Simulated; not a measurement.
# The valence band of GaCo as photoemission sees it

Aim: the valence spectrum of GaCo from He I to hard X-rays, and which orbitals make each feature.

Calculated with an electronic-structure code; DFT, PBEsol, plane-wave PAW, default files, scalar-relativistic, in the first sound run; inputs show where later runs differ.

## Step 1: Set-up

It takes space group Pm-3m (No. 221, cubic). Conventional cell: a = 2.878 Å, b = 2.878 Å, c = 2.878 Å, α = 90.00°, β = 90.00°, γ = 90.00°. Nearest to Ga lie 8 Co at 2.49 Å. Nearest to Co lie 8 Ga at 2.49 Å. Farther neighbours are not listed.

## Step 2: Self-consistent run, DOS and bands

The base run gives the projected DOS, from which the spectra are built. The DOS is taken on a denser mesh than the density.

input.yaml

```yaml
crystal:
  lattice:
    - [2.878, 0.0, 0.0]
    - [0.0, 2.878, 0.0]
    - [0.0, 0.0, 2.878]
  atoms:
    - { symbol: Ga, position: [0.5, 0.5, 0.5] }
    - { symbol: Co, position: [0.0, 0.0, 0.0], spin: 2.0 }
magnetization:
  spin_polarized: true
kpoints:
  mp_grid: { grid: [14, 14, 14] }
  band_path:
    path:
      - [[0.0, 0.0, 0.0], [0.0, 0.5, 0.0], [0.5, 0.5, 0.0], [0.0, 0.0, 0.0], [0.5, 0.5, 0.5], [0.0, 0.5, 0.0]]
      - [[0.5, 0.5, 0.5], [0.5, 0.5, 0.0]]
    npoints: 15
scf:
  occupations: { method: fermi_dirac, width: 0.05 }
  n_extra_bands: 8
hamiltonian:
  xc: pbesol
  pseudopotentials: { kind: paw }
output:
  forces: true
  stress: true
  dos:
    projected: true
    de: 0.05
    e_range: [-30, 12]
    nscf_kmesh: { grid: [22, 22, 22] }
  fatbands: true
```

Command:

```sh
$ dft run input.yaml --threads 2 --pin off --max-ram 4096MiB --backend cpu --events-out ev --progress --plain --runs-dir out
```

Numbers of over 12 decimals in the logs are rounded to 6 here.

Output:

```text
scf.n_extra_bands = 8 over 15 filled bands (N_el = 30.0): the run solves 23 bands
Engine: dft, aarch64-unknown-linux-gnu
Pseudopotentials: kind: paw
Pseudopotential: Ga, paw, valence charge 13, recommended cutoff 420 eV (normal), Ga.paw
Pseudopotential: Co, paw, valence charge 17, recommended cutoff 420 eV (normal), Co.paw
Functional definition: PBEsol
  exchange = pbesol_x
  correlation = pbesol_c
Crystal: 2 atoms, lattice volume = 23.838 Å³
Basis set: ecut = 420 eV, 461 PW (Γ), exchange–correlation on 40×40×40 points (8 copies of the dense FFT grid, shifted against one another)
Bands: 23, of which v1, the nominal top of the filled ones, is band 15 counted from 1 (14 counted from 0)
Symmetry: 48 space group operations
Space group: Pm-3m (ITA 221), of the structure as read, at distance tolerance 2.9e-5 Å
Magnetic group: BNS 221.92 (UNI 1594), of the structure as read, at distance tolerance 2.9e-5 Å
k-points: 120 of 2744
Non-local potential: Ga, projectors of the file, l = 0: 2, l = 1: 2, l = 2: 3, l = 3: 1
Non-local potential: Co, projectors of the file, l = 0: 3, l = 1: 2, l = 2: 3, l = 3: 1
PAW form: soft (Blöchl's): semilocal exchange-correlation on the pseudo side does not see the compensation charge
PAW frozen core: Ga, regenerated for the run's functional, and the local potential with it (the file was generated under x = pbe(κ = 0.804, μ = 0.219515), c = pbe(β = 0.066725))
PAW frozen core: Co, regenerated for the run's functional, and the local potential with it (the file was generated under x = pbe(κ = 0.804, μ = 0.219515), c = pbe(β = 0.066725))
PAW one-centre angular grid: Ga, 590 points (default); XC on 64 Gauss nodes
PAW one-centre angular grid: Co, 590 points (default); XC on 64 Gauss nodes
Initial density: superposition of atomic densities (chi_scale 0.1, normalization cell)
Starting moments: Σ|m| = 2 μB on 1 of 2 sites
Initial wavefunctions: pseudopotential atomic-orbital guess
Functional: x = pbesol(κ = 0.804, μ = 0.123457), c = pbesol(β = 0.046)
iter 1 solved again at ethr=2.91e-3 eV; its pass at ethr=3.10e-3 eV (dr2=8.74e-1 eV) is discarded
SCF iter   1: F=—  HF=-8835.880955 eV  |F-HF|=—  |Δ(HF+E_count)|=         —  Δρ=1.74e-1 (↑1.74e-1 ↓1.13e-1)  dr2=8.75e-1  dr2_m=4.33e0  M=0.377 μB ∫|m|=0.510 μB  β_m=0.30  ethr=2.91e-3  ⟨swp⟩=1.0  Hψ=32427  notcnv=0
Mixer restart at iter 1: flushing history
preconditioner: auto → none  [metal: Δε(μ)=0.019 eV  Ē_g=17.746 eV  σ=0.050 eV  W_gap=0.09  n_scr=6 (ndim 8)  ℏωp=35.7 eV  f_vac=0.000  D(μ)=2.05/eV (n_scr^D=26)  sad-step TF]
SCF iter   2: F=—  HF=-8835.683317 eV  |F-HF|=—  |Δ(HF+E_count)|=   1.98e-1  Δρ=1.12e-1 (↑9.78e-2 ↓1.12e-1)  dr2=3.66e-1  dr2_m=2.34e0  M=0.337 μB ∫|m|=0.457 μB  β_m=0.62  ethr=2.91e-3  ⟨swp⟩=2.3  Hψ=7851  notcnv=0
SCF iter   3: F=—  HF=-8838.247594 eV  |F-HF|=—  |Δ(HF+E_count)|=    2.56e0  Δρ=1.48e-1 (↑1.48e-1 ↓6.50e-2)  dr2=6.54e0  dr2_m=4.04e-1  M=0.123 μB ∫|m|=0.212 μB  β_m=0.47  ethr=1.22e-3  ⟨swp⟩=3.6  Hψ=14181  notcnv=0  defer=318
SCF iter   4: F=—  HF=-8836.836333 eV  |F-HF|=—  |Δ(HF+E_count)|=    1.41e0  Δρ=1.07e-2 (↑5.51e-3 ↓1.07e-2)  dr2=4.53e-2  dr2_m=2.34e-3  M=0.145 μB ∫|m|=0.209 μB  β_m=0.44  ethr=1.22e-3  ⟨swp⟩=3.0  Hψ=13787  notcnv=0  defer=438
SCF iter   5: F=—  HF=-8836.837640 eV  |F-HF|=—  |Δ(HF+E_count)|=   1.31e-3  Δρ=7.49e-3 (↑2.79e-3 ↓7.49e-3)  dr2=1.49e-2  dr2_m=1.63e-3  M=0.129 μB ∫|m|=0.182 μB  β_m=0.72  ethr=1.51e-4  ⟨swp⟩=2.0  Hψ=8817  notcnv=0  defer=448
SCF iter   6: F=—  HF=-8836.839614 eV  |F-HF|=—  |Δ(HF+E_count)|=   1.97e-3  Δρ=5.38e-3 (↑5.38e-3 ↓9.52e-4)  dr2=3.71e-3  dr2_m=2.01e-3  M=0.075 μB ∫|m|=0.099 μB  β_m=0.78  ethr=4.95e-5  ⟨swp⟩=2.0  Hψ=10596  notcnv=0  defer=448
SCF iter   7: F=—  HF=-8836.840398 eV  |F-HF|=—  |Δ(HF+E_count)|=   7.84e-4  Δρ=4.10e-3 (↑4.10e-3 ↓4.62e-4)  dr2=2.86e-3  dr2_m=8.89e-4  M=0.063 μB ∫|m|=0.082 μB  β_m=0.89  ethr=1.24e-5  ⟨swp⟩=1.0  Hψ=5978  notcnv=0  defer=448
SCF iter   8: F=—  HF=-8836.840508 eV  |F-HF|=—  |Δ(HF+E_count)|=   1.09e-4  Δρ=1.71e-3 (↑1.71e-3 ↓2.60e-4)  dr2=4.36e-4  dr2_m=1.93e-4  M=0.043 μB ∫|m|=0.055 μB  β_m=0.95  ethr=9.53e-6  ⟨swp⟩=1.5  Hψ=6131  notcnv=0  defer=448
SCF iter   9: F=—  HF=-8836.840537 eV  |F-HF|=—  |Δ(HF+E_count)|=   2.92e-5  Δρ=7.21e-4 (↑5.49e-4 ↓7.21e-4)  dr2=6.63e-6  dr2_m=8.80e-5  M=0.023 μB ∫|m|=0.030 μB  β_m=0.92  ethr=1.45e-6  ⟨swp⟩=1.6  Hψ=6120  notcnv=0  defer=448
SCF iter  10: F=—  HF=-8836.840543 eV  |F-HF|=—  |Δ(HF+E_count)|=   6.36e-6  Δρ=3.30e-4 (↑3.30e-4 ↓2.83e-4)  dr2=5.65e-7  dr2_m=2.05e-5  M=0.012 μB ∫|m|=0.015 μB  β_m=0.96  ethr=2.21e-8  ⟨swp⟩=2.0  Hψ=9453  notcnv=0  defer=448
SCF iter  11: F=—  HF=-8836.840545 eV  |F-HF|=—  |Δ(HF+E_count)|=   1.82e-6  Δρ=1.34e-4 (↑1.34e-4 ↓7.85e-5)  dr2=7.51e-7  dr2_m=2.45e-6  M=-0.004 μB ∫|m|=0.005 μB  β_m=0.96  ethr=1.88e-9  ⟨swp⟩=3.1  Hψ=10329  notcnv=0  defer=448
SCF iter  12: F=—  HF=-8836.840545 eV  |F-HF|=—  |Δ(HF+E_count)|=   3.35e-7  Δρ=2.96e-5 (↑2.96e-5 ↓1.54e-5)  dr2=3.42e-8  dr2_m=1.10e-7  M=-0.001 μB ∫|m|=0.001 μB  β_m=0.88  ethr=1.88e-9  ⟨swp⟩=2.0  Hψ=9357  notcnv=0  defer=448
SCF iter  13: F=—  HF=-8836.840545 eV  |F-HF|=—  |Δ(HF+E_count)|=   1.76e-8  Δρ=4.74e-6 (↑4.74e-6 ↓4.00e-6)  dr2=8.75e-11  dr2_m=4.16e-9  M=-0.000 μB ∫|m|=0.000 μB  β_m=0.94  ethr=1.14e-10  ⟨swp⟩=2.0  Hψ=9137  notcnv=0  defer=448
SCF iter  14: F=—  HF=-8836.840545 eV  |F-HF|=—  |Δ(HF+E_count)|=  4.73e-10  Δρ=2.38e-7 (↑2.38e-7 ↓1.28e-7)  dr2=2.35e-11  dr2_m=1.56e-12  M=0.000 μB ∫|m|=0.000 μB  β_m=0.95  ethr=1.00e-12  ⟨swp⟩=2.4  Hψ=9319  notcnv=0  defer=448
SCF iter  15: F=-8836.840545 eV  HF=-8836.840545 eV  |F-HF|=1.64e-11  |Δ(HF+E_count)|=  1.82e-12  Δρ=1.12e-7 (↑1.11e-7 ↓1.12e-7)  dr2=9.15e-12  dr2_m=1.79e-14  M=0.000 μB ∫|m|=0.000 μB  ethr=1.00e-12  ⟨swp⟩=6.0  Hψ=19877  notcnv=0
SCF 1 converged in 15 iterations: F = -8836.840545 eV  dr2 = 9.15e-12
  greatest PAW one-centre occupation: 1.001 electrons in one spin orbital (limit 2), on the Co atom at site 1 (counted from 0), in its partial waves of l = 1
WARN: the starting moments were not kept: the SCF closed with an absolute magnetisation of 1.8e-6 μB, where they sum to 2 μB in size (1 site). That is at most 0.1 of that sum. Measured as dr2_m measures the in/out step, that magnetisation stands 7.7e-12 eV from none, at or under the dr2_threshold of 1.0e-7 eV: it is no larger than a step whose dr2_m would equal this threshold. The system may hold no moment; this SCF  [...]
NSCF: frozen V_eff on 92 k-points
NSCF: frozen V_eff on 364 k-points
SCF converged after 15 iterations
Magnetization: 0.0000 μB (15.0000 up, 15.0000 down)
Absolute magnetization: 0.0000 μB (∫|ρ↑−ρ↓|, with the PAW one-centre terms)
Spin contamination: 0.0000 ħ² per cell (⟨S²⟩ above its minimum at these occupations)
Per-site moments (μB) at R_I (Å): [(-4.444129012124671e-8, 1.028124), (1.6997759796427303e-6, 1.028124)]
Free energy (F): -8836.840545 eV
Harris-Foulkes:  -8836.840545 eV  (|F-HF|=1.64e-11)
Internal energy: -8836.829255 eV  (E = F + TS)
E sigma→0 (E₀):  -8836.834900 eV
Entropy (-TS):   -0.011290 eV (-5.645 meV/atom)
Fermi energy:    16.745492 eV
--- Per-component energies (eV) ---
  E_band       = -219.608520
  E_kinetic    = 573.562580
  E_local      = -4484.569486  (includes V_loc(G=0)·N_el)
  E_nonlocal   = 887.352214
  E_hartree    = 1986.987324
  E_xc         = -227.226593
  E_vxc        = -263.971584  (∫ρ·V_xc dr)
  E_paw        = -3436.370229  (= ΣΔE_a)
  E_vpaw       = -905.956900  (= ΣTr[D̂ρ^β])
  E_aug_tail   = -0.000055  (compensation charges beyond the density's cutoff)
  E_ewald      = -4137.616408
  E_core_change = 1.051397  (= ΣΔE_core)
  E_smearing   = -0.011290  (= −TS)
  E_closure    = 0.000000  (closes the sum)
  Σ components = -8836.840545   (vs F -8836.840545, Δ=0.00e0)
--- Forces (eV/Å), atoms counted from 1 ---
  atom   1  Ga     0.00000000    -0.00000000     0.00000000
  atom   2  Co    -0.00000000     0.00000000    -0.00000000
  max |Σ_I F_I| component: 1.84e-30 eV/Å
--- Stress (GPa, compression-positive) ---
       -7.279305       0.000000       0.000000
       -0.000000      -7.279305       0.000000
       -0.000000       0.000000      -7.279305
  P = ⅓ Tr σ = -7.2793 GPa (-72.793 kbar)
--- Band table (eV; the first three rows and the last of 240) ---
  k-point 0 ↑: bands = [... 11 lower, 14.1668, 16.0234, 16.0234, 16.0234, 21.8807, 21.8807, 21.8807, 27.7326, ... 4 higher]
  k-point 1 ↑: bands = [... 11 lower, 14.1775, 15.9566, 15.9566, 16.0237, 21.1398, 22.0531, 22.0531, 27.7492, ... 4 higher]
  k-point 2 ↑: bands = [... 11 lower, 14.2077, 15.7824, 15.7824, 16.0245, 19.6730, 22.5447, 22.5447, 27.7990, ... 4 higher]
  k-point 119 ↓: bands = [... 11 lower, 12.6292, 16.5291, 16.5291, 17.3561, 20.5341, 20.5341, 20.5341, 21.5392, ... 4 higher]
```

Wall time 12 s (2 threads of Arm Neoverse V2, shared host); peak memory 0.41 GiB; 24 s of CPU time.

Numbers from this step:

```yaml
free_energy: -8836.8405 eV
energy_at_zero_smearing: -8836.8349 eV
smearing_term_ts: 0.01129 eV
fermi_energy: 16.75 eV
symmetry_operations: 48
pressure: -7.279 GPa
zero_of_energy: Fermi level
share_of_occupied_states_in_no_projected_shell: 0.0057 of the occupied states in the window
dos_at_the_fermi_level: 0.9867 states/eV/cell
```

Electronic bands along the path, in eV, zero at the Fermi level; # counts the bands kept:

```csv
point,up #4,up #5,up #6,up #7,down #4,down #5,down #6,down #7
Γ,-0.72,-0.72,-0.72,5.14,-0.72,-0.72,-0.72,5.14
0.47 of the way,-1.25,-1.25,-0.71,1.25,-1.25,-1.25,-0.71,1.25
X,-1.75,-1.75,-0.71,0.10,-1.75,-1.75,-0.71,0.10
0.47 of the way,-2.09,-1.51,-0.94,0.05,-2.09,-1.51,-0.94,0.05
M,-2.50,-1.21,-1.21,-0.25,-2.50,-1.21,-1.21,-0.25
0.47 of the way,-1.79,-1.30,-1.00,1.22,-1.79,-1.30,-1.00,1.22
Γ,-0.72,-0.72,-0.72,5.14,-0.72,-0.72,-0.72,5.14
0.47 of the way,-1.68,-1.43,-1.43,3.07,-1.68,-1.43,-1.43,3.07
R,-0.21,-0.21,0.62,3.79,-0.21,-0.21,0.62,3.79
0.47 of the way,-1.49,-1.20,-0.31,0.30,-1.49,-1.20,-0.31,0.30
X,-1.75,-1.75,-0.71,0.10,-1.75,-1.75,-0.71,0.10
jump to R,-0.21,-0.21,0.62,3.79,-0.21,-0.21,0.62,3.79
0.47 of the way,-1.39,-0.23,0.70,0.70,-1.39,-0.23,0.70,0.70
M,-2.50,-1.21,-1.21,-0.25,-2.50,-1.21,-1.21,-0.25
```

Of the projections kept (Ga s, Ga p, Co s, Co d, not projected), the largest for each band there; the rest of the weight can lie on other orbitals:

```csv
point,up #4,up #5,up #6,up #7,down #4,down #5,down #6,down #7
Γ,Co d 0.99,Co d 0.99,Co d 0.99,Ga p 0.96,Co d 0.99,Co d 0.99,Co d 0.99,Ga p 0.96
X,Co d 0.94,Co d 0.94,Co d 1.00,Co d 0.88,Co d 0.94,Co d 0.94,Co d 1.00,Co d 0.88
M,Co d 0.80,Co d 0.98,Co d 0.98,Co d 1.00,Co d 0.80,Co d 0.98,Co d 0.98,Co d 1.00
Γ,Co d 0.99,Co d 0.99,Co d 0.99,Ga p 0.96,Co d 0.99,Co d 0.99,Co d 0.99,Ga p 0.96
R,Co d 1.00,Co d 1.00,Ga s 0.99,not projected 1.00,Co d 1.00,Co d 1.00,Ga s 0.99,not projected 1.00
X,Co d 0.94,Co d 0.94,Co d 1.00,Co d 0.88,Co d 0.94,Co d 0.94,Co d 1.00,Co d 0.88
```

The DOS has structure finer than the step of the table below, so its rows give means over 1 eV, whole bins alone (the curve runs from -16.6 to 11.9 eV). Peaks (eV: height): total -14.9: 36.1, -1.1: 6.38; Co 3d -2.6: 2.58, -1.1: 6.07, 0.1: 2.45; Ga 4p -3.8: 0.737, -3.1: 0.576, 0.1: 0.351, 5.4: 0.418; Ga 4s -14.9: 0.0389, -8.0: 0.265, 1.0: 0.120, 2.6: 0.317; Co 4s 0.1: 0.0843, 3.8: 0.152, 7.8: 0.133, 11.7: 0.117.

* holds the states left over by the projection beside any projected weight of its own. DOS against E, zero at the Fermi level; means over each step; values in states/eV/cell:

```csv
E (eV),total,Co 3d,Ga 4p,Ga 4s,Co 4s,Co 4p*,Ga 3d
-16,0,0,0,0,0,0,0
-15,9.99,0.0239,0.0192,0.0102,0.0165,0.00107,9.91
-14,0.0142,0,5.2e-6,0,0,0,0.0142
-13,0,0,0,0,0,0,0
-12,0.0486,1.9e-5,0.00572,0.0221,0.0205,1.8e-4,0
-11,0.163,5.4e-4,0.0415,0.0692,0.0501,0.00101,5.1e-4
-10,0.237,0.00292,0.0793,0.100,0.0507,0.00200,0.00148
-9,0.312,0.00973,0.111,0.141,0.0449,0.00326,0.00272
-8,0.438,0.0298,0.136,0.229,0.0320,0.00554,0.00476
-7,0.435,0.0733,0.132,0.205,0.0163,0.00470,0.00386
-6,0.443,0.115,0.157,0.138,0.0265,0.00338,0.00309
-5,0.439,0.116,0.213,0.0623,0.0397,0.00483,0.00306
-4,1.12,0.492,0.493,0.0594,0.0563,0.0126,0.00596
-3,1.67,1.09,0.502,0.0310,0.0109,0.0251,0.00912
-2,2.49,2.26,0.154,0.00420,0.0299,0.0363,0.00705
-1,3.84,3.58,0.153,0.00660,0.0327,0.0470,0.0141
0,1.20,0.956,0.173,0.0201,0.0305,0.0190,0.00224
1,0.738,0.395,0.221,0.0701,0.0223,0.0274,0.00188
2,0.493,0.161,0.169,0.115,0.0149,0.0325,0.00103
3,0.812,0.217,0.205,0.253,0.0893,0.0462,0.00182
4,0.784,0.124,0.269,0.144,0.143,0.102,0.00230
5,0.749,0.0872,0.360,0.0957,0.113,0.0915,0.00177
6,0.758,0.0711,0.412,0.0594,0.105,0.108,0.00148
7,0.745,0.0529,0.396,0.0362,0.122,0.137,0.00123
8,0.715,0.0365,0.355,0.0230,0.127,0.172,9.3e-4
9,0.669,0.0245,0.299,0.0153,0.114,0.216,6.2e-4
10,0.660,0.0176,0.266,0.00913,0.0989,0.267,4.1e-4
11,0.628,0.0102,0.155,0.00509,0.0860,0.371,3.0e-4
```

Sums over each group's atoms; a table of it gives point samples, which can step over narrow peaks. The DOS of the group by E, zero at the Fermi level; values in states/eV:

| E (eV) | Co2: Co 3d | Ga1: Ga 4p | Ga1: Ga 4s | Co2: Co 4s | Ga1: Ga 3d |
| --- | --- | --- | --- | --- | --- |
| -16 | 0 | 0 | 0 | 0 | 0 |
| -15 | 0.0594 | 0.0409 | 0.0246 | 0.0432 | 21.3 |
| -14 | 0 | 0 | 0 | 0 | 0 |
| -13 | 0 | 0 | 0 | 0 | 0 |
| -12 | 0 | 0.00298 | 0.0209 | 0.0206 | 0 |
| -11 | 4.7e-4 | 0.0416 | 0.0695 | 0.0507 | 4.9e-4 |
| -10 | 0.00277 | 0.0795 | 0.0997 | 0.0509 | 0.00147 |
| -9 | 0.00934 | 0.111 | 0.140 | 0.0451 | 0.00269 |
| -8 | 0.0287 | 0.139 | 0.251 | 0.0328 | 0.00529 |
| -7 | 0.0709 | 0.124 | 0.204 | 0.0133 | 0.00376 |
| -6 | 0.121 | 0.155 | 0.140 | 0.0263 | 0.00313 |
| -5 | 0.111 | 0.209 | 0.0603 | 0.0396 | 0.00299 |
| -4 | 0.580 | 0.581 | 0.0610 | 0.0642 | 0.00618 |
| -3 | 0.843 | 0.561 | 0.0319 | 0.00851 | 0.00769 |
| -2 | 1.86 | 0.125 | 0.00115 | 0.0384 | 0.00642 |
| -1 | 4.71 | 0.150 | 0.00495 | 0.0343 | 0.0209 |
| 0 | 1.24 | 0.183 | 0.0117 | 0.0358 | 0.00190 |
| 1 | 0.372 | 0.221 | 0.0983 | 0.0210 | 0.00189 |
| 2 | 0.126 | 0.159 | 0.0884 | 0.0112 | 9.3e-4 |
| 3 | 0.210 | 0.199 | 0.259 | 0.0704 | 0.00158 |
| 4 | 0.123 | 0.275 | 0.143 | 0.145 | 0.00233 |
| 5 | 0.0875 | 0.361 | 0.0956 | 0.113 | 0.00177 |
| 6 | 0.0706 | 0.413 | 0.0591 | 0.103 | 0.00148 |
| 7 | 0.0529 | 0.397 | 0.0359 | 0.123 | 0.00123 |
| 8 | 0.0363 | 0.355 | 0.0228 | 0.128 | 9.3e-4 |
| 9 | 0.0240 | 0.291 | 0.0152 | 0.115 | 6.1e-4 |
| 10 | 0.0177 | 0.268 | 0.00919 | 0.0989 | 4.1e-4 |
| 11 | 0.00933 | 0.161 | 0.00441 | 0.0849 | 2.9e-4 |

Simulated valence spectra by photon energy, shown to 13 eV, since a deeper line would dwarf them at some energies; the 100 % can be that line's tail at the edge; this run's widths, added to any smearing of the DOS itself: Gaussian 0.6 eV, Lorentzian 0.2 eV plus 0.08 an eV of depth. The intensity by binding energy, zero at the Fermi level; values in % of the maximum within 13 eV:

```
binding energy (eV)  21.2 eV  100 eV  1253.6 eV  1486.7 eV  8047.8 eV
               -1.0     2.13    2.28       2.80       2.84       3.29
               -0.5     4.44    4.53       5.12       5.18       5.47
                0.0     14.7    14.4       15.2       15.3       14.7
                0.5     43.5    43.2       43.8       43.9       35.1
                1.0     93.7    93.9       93.8       93.7       69.0
                1.5     90.2    89.8       90.2       90.3       71.1
                2.0     61.3    60.1       61.4       61.7       53.6
                2.5     48.5    45.0       48.1       48.8       52.6
                3.0     35.8    30.1       35.3       36.5       58.5
                3.5     26.9    20.7       27.0       28.5       65.3
                4.0     20.5    14.9       21.4       23.0       66.8
                4.5     12.4    8.64       14.3       15.7       58.1
                5.0     8.45    5.89       11.1       12.4       55.9
                5.5     6.86    4.98       10.4       11.8       61.9
                6.0     6.13    4.72       10.9       12.4       74.9
                6.5     5.40    4.36       11.2       13.0       86.7
                7.0     4.54    3.79       11.2       13.1       93.9
                7.5     3.87    3.32       11.2       13.2       99.3
                8.0     3.31    2.99       11.1       13.1       97.7
                8.5     2.79    2.78       10.6       12.4       87.0
                9.0     2.34    2.74       10.3       11.9       75.7
                9.5     1.96    2.87       10.4       11.8       66.7
               10.0     1.60    3.17       11.0       12.2       59.3
               10.5     1.24    3.66       12.0       13.1       52.6
               11.0    0.879    4.42       13.6       14.6       46.0
               11.5        -    5.59       16.3       17.2       39.0
               12.0        -    7.45       20.9       21.6       32.5
               12.5        -    10.6       29.0       29.7       30.6
```

Maxima picked by a test of local sharpness, so broad peaks and shoulders can be missing; peaks within 0.45 eV of a curve's cut are left out. Valence peaks, by row:

```
photon energy (eV)  binding energy (eV)  height (% of the maximum within 13 eV)  main shell  its share (%)
              21.2                  1.2                                     100       Co 3d          97.04
               100                 14.9                                   113.6       Ga 3d          99.66
               100                  1.2                                     100       Co 3d          99.17
              1254                 14.9                                   307.5       Ga 3d          99.75
              1254                  1.2                                     100       Co 3d           95.5
              1487                 14.9                                   313.4       Ga 3d          99.72
              1487                  1.2                                     100       Co 3d          94.79
              8048                 14.9                                   218.5       Ga 3d           97.2
              8048                  7.7                                     100       Ga 4s          84.23
              8048                  3.8                                    68.3       Ga 4s          37.78
              8048                 1.25                                   75.27       Co 3d          67.87
```

Shapes are the site's partial DOS without matrix elements, which overweights lines from ligand s bands. Intensity against emission energy less the core level's binding energy, zero at the Fermi level; read off at these points; values in % of the unpolarised maximum:

| emission energy less the core level's binding energy (eV) | Ga K-beta valence | Ga L3-N1 | Co L-alpha |
| --- | --- | --- | --- |
| -16.50 | 2.87 | 2.66 | 0.185 |
| -16.00 | 3.37 | 3.32 | 0.242 |
| -15.50 | 3.95 | 4.25 | 0.339 |
| -15.00 | 4.50 | 5.22 | 0.428 |
| -14.50 | 4.93 | 5.75 | 0.398 |
| -14.00 | 5.33 | 6.22 | 0.319 |
| -13.50 | 5.90 | 7.32 | 0.278 |
| -13.00 | 6.84 | 9.52 | 0.270 |
| -12.50 | 8.27 | 13.5 | 0.281 |
| -12.00 | 10.3 | 19.9 | 0.304 |
| -11.50 | 13.0 | 28.0 | 0.341 |
| -11.00 | 16.3 | 36.4 | 0.394 |
| -10.50 | 19.9 | 44.8 | 0.469 |
| -10.00 | 23.7 | 53.4 | 0.574 |
| -9.50 | 27.5 | 62.9 | 0.722 |
| -9.00 | 31.2 | 73.9 | 0.931 |
| -8.50 | 34.7 | 86.2 | 1.23 |
| -8.00 | 38.0 | 96.8 | 1.66 |
| -7.58 | 40.6 | 100.0 | 2.14 |
| -7.50 | 41.0 | 99.9 | 2.24 |
| -7.00 | 44.4 | 95.4 | 2.96 |
| -6.50 | 48.6 | 86.2 | 3.78 |
| -6.00 | 54.1 | 72.1 | 4.46 |
| -5.50 | 61.5 | 56.8 | 5.12 |
| -5.00 | 71.3 | 45.5 | 6.50 |
| -4.50 | 83.5 | 38.9 | 9.75 |
| -4.00 | 95.0 | 34.8 | 16.3 |
| -3.50 | 100.0 | 29.6 | 23.0 |
| -3.00 | 95.6 | 21.8 | 33.2 |
| -2.50 | 83.1 | 14.2 | 48.7 |
| -2.00 | 68.3 | 10.0 | 64.8 |
| -1.50 | 56.2 | 8.72 | 91.8 |
| -1.18 | 49.4 | 7.71 | 99.8 |
| -1.00 | 45.7 | 7.04 | 94.0 |
| -0.50 | 35.3 | 5.47 | 47.8 |
| 0.00 | 25.9 | 4.13 | 18.8 |
| 0.50 | 18.4 | 2.99 | 7.37 |
| 1.00 | 13.3 | 2.36 | 3.90 |

(Continued in part 2 of 4.)

[Logs are printed without paths, hosts, clocks, repeated set-up lines and the standing remarks that a program may print on its own settings, such as how far it seeks lower states.]

[Hosts, paths, dates, database ids (printed as entryN), source tags and the programs' standing remarks are cut or masked in the printed files.]

[Maps of the electrostatic potential energy from the program leave out the sawtooth potential of an applied field or a dipole correction, so their vacuum need not be flat; work functions include it.]

[Peak lists hold at most the 14 tallest peaks of each spectrum; further lines can be left out.]
